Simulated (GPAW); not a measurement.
# Second-order optical response of BAs

How strongly does BAs double the frequency of light?

Program: GPAW 26.7.0. Level of theory: DFT, PBE, plane-wave PAW (GPAW data sets), scalar-relativistic, independent-particle second-harmonic generation. Results are calculated unless marked as measured.

## 1. Set-up

The structure is cubic, space group F-43m (No. 216). The conventional cell has a = 4.777 Å, b = 4.777 Å, c = 4.777 Å, α = 90.00°, β = 90.00°, γ = 90.00°. As has 4 B at 2.07 Å nearest. Nearest to B lie 4 As at 2.07 Å. Farther neighbours are not listed.

Structure file:

```cif
data_structure
_symmetry_space_group_name_H-M 'F-43m'
_symmetry_Int_Tables_number 216
_cell_length_a 4.7770
_cell_length_b 4.7770
_cell_length_c 4.7770
_cell_angle_alpha 90.000
_cell_angle_beta 90.000
_cell_angle_gamma 90.000
_cell_volume 109.01
loop_
_atom_site_label
_atom_site_type_symbol
_atom_site_symmetry_multiplicity
_atom_site_Wyckoff_symbol
_atom_site_fract_x
_atom_site_fract_y
_atom_site_fract_z
_atom_site_occupancy
As1 As 4 c 0.25000 0.25000 0.25000 1
B1 B 4 a 0.00000 0.00000 0.00000 1
```

## 2. Ground state

First the ground state: is it a metal or has it a gap?

This step: DFT, PBE, plane-wave PAW (GPAW data sets), scalar-relativistic, ground state (GPAW 26.7.0).

File gs.py:

```python
from ase import Atoms
from ase.dft.bandgap import bandgap
from gpaw import GPAW, PW, FermiDirac

atoms = Atoms(['As', 'B'],
              cell=[[0.000000000000, 2.388500000000, 2.388500000000],
                    [2.388500000000, 0.000000000000, 2.388500000000],
                    [2.388500000000, 2.388500000000, 0.000000000000]],
              scaled_positions=[[0.750000000000, 0.750000000000, 0.750000000000],
                                [0.000000000000, 0.000000000000, 0.000000000000]],
              pbc=[True, True, True])
atoms.calc = GPAW(mode=PW(500), xc='PBE', kpts={'size': (8, 8, 8), 'gamma': True},
                  occupations=FermiDirac(0.05), maxiter=150, txt='gs.txt')
print('energy (eV)', atoms.get_potential_energy())
print('Fermi level (eV)', atoms.calc.get_fermi_level())
print('valence electrons', atoms.calc.get_number_of_electrons())
print('gap (eV)', bandgap(atoms.calc, output=None)[0])
print('direct gap (eV)', bandgap(atoms.calc, direct=True, output=None)[0])
atoms.calc.write('gs.gpw')
```

The run is started by

```bash
$ OMP_NUM_THREADS=1 python gs.py
```

Numbers of over 12 decimals in the logs are rounded to 6 here.

Output:

```text
__  _  _
 | _ |_)|_||  |
 |__||  | ||/\| - 26.7.0

Versions:
  Python: 3.12.14
  ASE:    3.29.0
  Numpy:  2.5.5
  Scipy:  1.18.1
  Libxc:  7.0.0

Input parameters:
  mode=PW(ecut=500.0),
  kpts=MonkhorstPack(size=(8, 8, 8), gamma=True),
  maxiter=150,
  occupations=Occupations(name='fermi-dirac', width=0.05, fixmagmom=False),
  xc=XC(name='PBE')

Diagonalizing LCAO Hamiltonian
Converting LCAO to pw mode

[...]
|          6 |        11.270 |     0.000 |
|          7 |        12.707 |     0.000 |

Gap: 1.198 eV
Transition (v -> c):
  (s=0, k=0, n=3, [0.00, 0.00, 0.00]) -> (s=0, k=12, n=4, [0.38, 0.38, 0.00])
Direct/indirect transitions are different
Direct gap: 3.293 eV
Transition at: (s=0, k=0, n=3, [0.00, 0.00, 0.00])

--- standard output ---
energy (eV) -11.392067
Fermi level (eV) 8.558514
valence electrons 8.0
gap (eV) 1.197699
direct gap (eV) 3.292756
[key lines of the parts left out:]
Converged in 8 steps
Free energy:     -11.392067
dipole moment: (-3.209793, -3.209793, -3.209793)  # |e|*Ang
```

Run time: 5.3 s. Hardware: 1 thread of Arm Neoverse V1, shared host; peak memory 0.12 GiB.

This step gave:

```
energy                 : -11.39 eV
Fermi energy           : 8.559 eV
gap on the k-mesh      : 1.198 eV
direct gap on the mesh : 3.293 eV
electrons              : 8
```

There is a gap, 1.20 eV on this mesh (points off the mesh can give less).

## 3. Momentum matrix elements

First the matrix elements, on the mesh without point-group folding.

This step: DFT, PBE, plane-wave PAW (GPAW data sets), scalar-relativistic, bands at fixed density, momentum matrix elements (GPAW 26.7.0).

File nlo.py:

```python
from ase.dft.bandgap import bandgap
from gpaw import GPAW, FermiDirac
from gpaw.nlopt.matrixel import make_nlodata

calc = GPAW('gs.gpw').fixed_density(kpts={'size': (12, 12, 12), 'gamma': False}, nbands=22, convergence={'bands': 16},
                                    occupations=FermiDirac(0.001), symmetry={'point_group': False, 'time_reversal': True}, txt='nlo.txt')
print('gap (eV)', bandgap(calc, output=None)[0])
print('direct gap (eV)', bandgap(calc, direct=True, output=None)[0])
print('top band over the Fermi level (eV)', min(calc.get_eigenvalues(kpt=k)[15] for k in range(len(calc.get_ibz_k_points()))) - calc.get_fermi_level())
calc.write('nlo.gpw', mode='all')
make_nlodata('nlo.gpw', ni=0, nf=16).write('mml.npz')
```

The run is started by

```bash
$ OMP_NUM_THREADS=1 python nlo.py
```

Output:

```text
Diagonalizing LCAO Hamiltonian
Converting LCAO to pw mode
convergence criteria:
- Maximum integral of absolute [eigenst]ate change: 4e-08 eV^2 / valence electron
maximum number of iterations: 150

SCF iterations
|iter     |      energy | eigst |  dens |
|iter:   1||             | +2.83 |       |
|iter:   2||             | +1.25 |       |
|iter:   3||             | -1.13 |       |
|iter:   4||             | -2.81 |       |
|iter:   5||             | -4.71 |       |
|iter:   6||             | -6.17 |       |
|iter:   7||             | -7.48c|       |
SCF steps: 7
  __  _  _
[...]
Versions:
  Python: 3.12.14
  ASE:    3.29.0
  Numpy:  2.5.5
  Scipy:  1.18.1
  Libxc:  7.0.0

Input parameters:
  mode=PW(ecut=500.0),
  convergence={'bands': 16},
  gpts=array([18, 18, 18]),
  kpts=MonkhorstPack(size=(12, 12, 12), gamma=False),
  maxiter=150,
  nbands=22,
  occupations=Occupations(name='fermi-dirac', width=0.001, fixmagmom=False),
  parallel={},
  symmetry=Symmetry(point_group=False),
  xc=XC(name='PBE')

--- standard output ---
gap (eV) 1.342492
direct gap (eV) 3.377170
top band over the Fermi level (eV) 21.242693
At least 0.02 GB of memory is required on master.
Calculating momentum matrix elements for spin channel 0.
8.796135s |----------------------------------------| Time: 4.255s
```

Elapsed: 3.4 min, on 1 thread; peak memory 0.54 GiB.

Numbers from this step:

- direct gap on the mesh: 3.377 eV

## 4. Second-harmonic generation

The second-order response, which needs sums over three bands.

This step: DFT, PBE, plane-wave PAW (GPAW data sets), scalar-relativistic, independent-particle second-harmonic generation (GPAW 26.7.0).

File shg.py:

```python
import numpy as np
from gpaw.mpi import world
from gpaw.nlopt.basic import NLOData
from gpaw.nlopt.shg import get_shg

nlodata = NLOData.load('mml.npz', comm=world)
w = np.linspace(0.05, 6, 121)
for pol in ['xyz']:
    x = get_shg(nlodata, freqs=w, eta=0.05, pol=pol, eshift=0, gauge='lg', out_name=f'shg_{pol}.npy')
    np.savetxt(f'shg_{pol}.txt', np.c_[w, x[1].real * 1e12, x[1].imag * 1e12], fmt='%.5g', header='eV, Re and Im chi(2) in pm/V')
```

The run is started by

```bash
$ OMP_NUM_THREADS=1 python shg.py
```

Output:

```text

--- standard output ---
Calculating SHG spectrum (in 1 cores).
Calculation in the lg gauge for element xyz.
At least 60.75 MB of memory is required.
36.445839s |----------------------------------------| Time: 17.794s
```

The job ended after 19 s (1 thread; peak memory 0.1 GiB).

Numbers from this step:

- largest chi(2) component at low energy: 41.25 pm/V
- largest chi(2) at a resonance: 413.6 pm/V

|χ(2)(−2ω;ω,ω)|, xyz against pump photon energy:

pump photon energy (eV), |χ(2)(−2ω;ω,ω)|, xyz (pm/V) and a bar:
```
     0.25         42 ##
     0.50         45 ##
     0.75         50 ##
     1.00         58 ###
     1.25         74 ####
     1.50        107 #######
     1.75        244 ##################
     2.00        234 #################
     2.25        265 ####################
     2.50        199 ##############
     2.75        392 ##############################
     3.00        335 #########################
     3.25        382 #############################
     3.50        230 #################
     3.75        152 ###########
     4.00        155 ###########
     4.25         56 ###
     4.50         38 #
     4.75         21 
     5.00         21 
     5.25         36 #
     5.50         59 ###
     5.75         24 
     6.00         44 ##
```

## 5. Results

| Property | Result |
| --- | --- |
| largest chi(2) component at low energy (second-harmonic generation, xyz) | 41.2 pm/V |

**Reading.** The largest component at low energy is 41.2 pm/V; the highest resonance of the components run reaches 414 pm/V on the program's fine grid, a height that hangs on mesh and broadening. Heights and fine structure depend on the k-mesh and the broadening typed. These are independent-particle sums without local fields or excitons, and a gap that is too small makes χ(2) too large. Besides steps told in other documents, this task had 1 run with a known fault of program or setting; those not told in a step above aren't shown.

[Machine, clock and banner lines and Python warnings are left out of the logs.]

[Logs are printed without paths, hosts, clocks, repeated set-up lines and the standing remarks that a program may print on its own settings, such as how far it seeks lower states.]

[Hosts, paths, dates, database ids (printed as entryN), source tags and the programs' standing remarks are cut or masked in the printed files.]
